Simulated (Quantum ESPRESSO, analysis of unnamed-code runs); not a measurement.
Records of electronic-structure calculations.

## MgO (Fm-3m):H_O (+1), modes by finite differences (Quantum ESPRESSO)

The cell holds 54 atoms: 27 Mg, 26 O and 1 H. Cell: a = 9.026 Å, b = 9.026 Å, c = 9.026 Å, α = 60.0°, β = 60.0°, γ = 60.0°. It derives from MgO. Nearest the centre at fractional (0.500, 0.500, 0.500): H28 at 0.01 Å, Mg35 at 2.22 Å, Mg51 at 2.22 Å, Mg33 at 2.22 Å, Mg47 at 2.22 Å, Mg29 at 2.23 Å, Mg45 at 2.23 Å, O16 at 2.98 Å. The cell carries charge +1.

| Item | Value |
| --- | --- |
| method | Quantum ESPRESSO plane-wave DFT, PBE, GBRV 1.5 PBE potentials; relaxation of all atoms of a defect supercell at fixed charge in a uniform background (and 2 further levels or steps) |
| program | Quantum ESPRESSO 7.5 and analysis of the unnamed code runs 0.2.0 |
| settings of one run | cutoff 612.256 eV, 221 bands, valence Mg: 10.0, O: 6.0, H: 1.0 e, potential kinds Mg: us, O: us, H: us |
| cost | 43 runs, 24 min in all on 4 MPI ranks of Arm Neoverse V1, shared host (the runs of this entry) |
| notes | The cell carries charge +1 in a uniform background. Limits: harmonic modes at zero temperature, one cell at the zone centre, and PBE’s own bond lengths, which move frequencies by a few per cent; hydrogen in a bridge or a short hydrogen bond is strongly anharmonic, and modes on the outer displaced atoms depend on the cut. |
| atoms displaced | 7 |
| highest modes | 930 (2 modes), 928, 433, 393 (3 modes) cm⁻¹ |
| highest mode lies on | H28, share 0.99 |

The highest mode lies at 930 cm⁻¹, with a share of 0.99 on H28. In the relaxed cell the nearest neighbours of H28 are Mg47 at 2.22 Å, Mg45 at 2.22 Å and Mg35 at 2.22 Å.

[Hosts, paths, dates, database ids (printed as entryN), source tags and the programs' standing remarks are cut or masked in the printed files.]
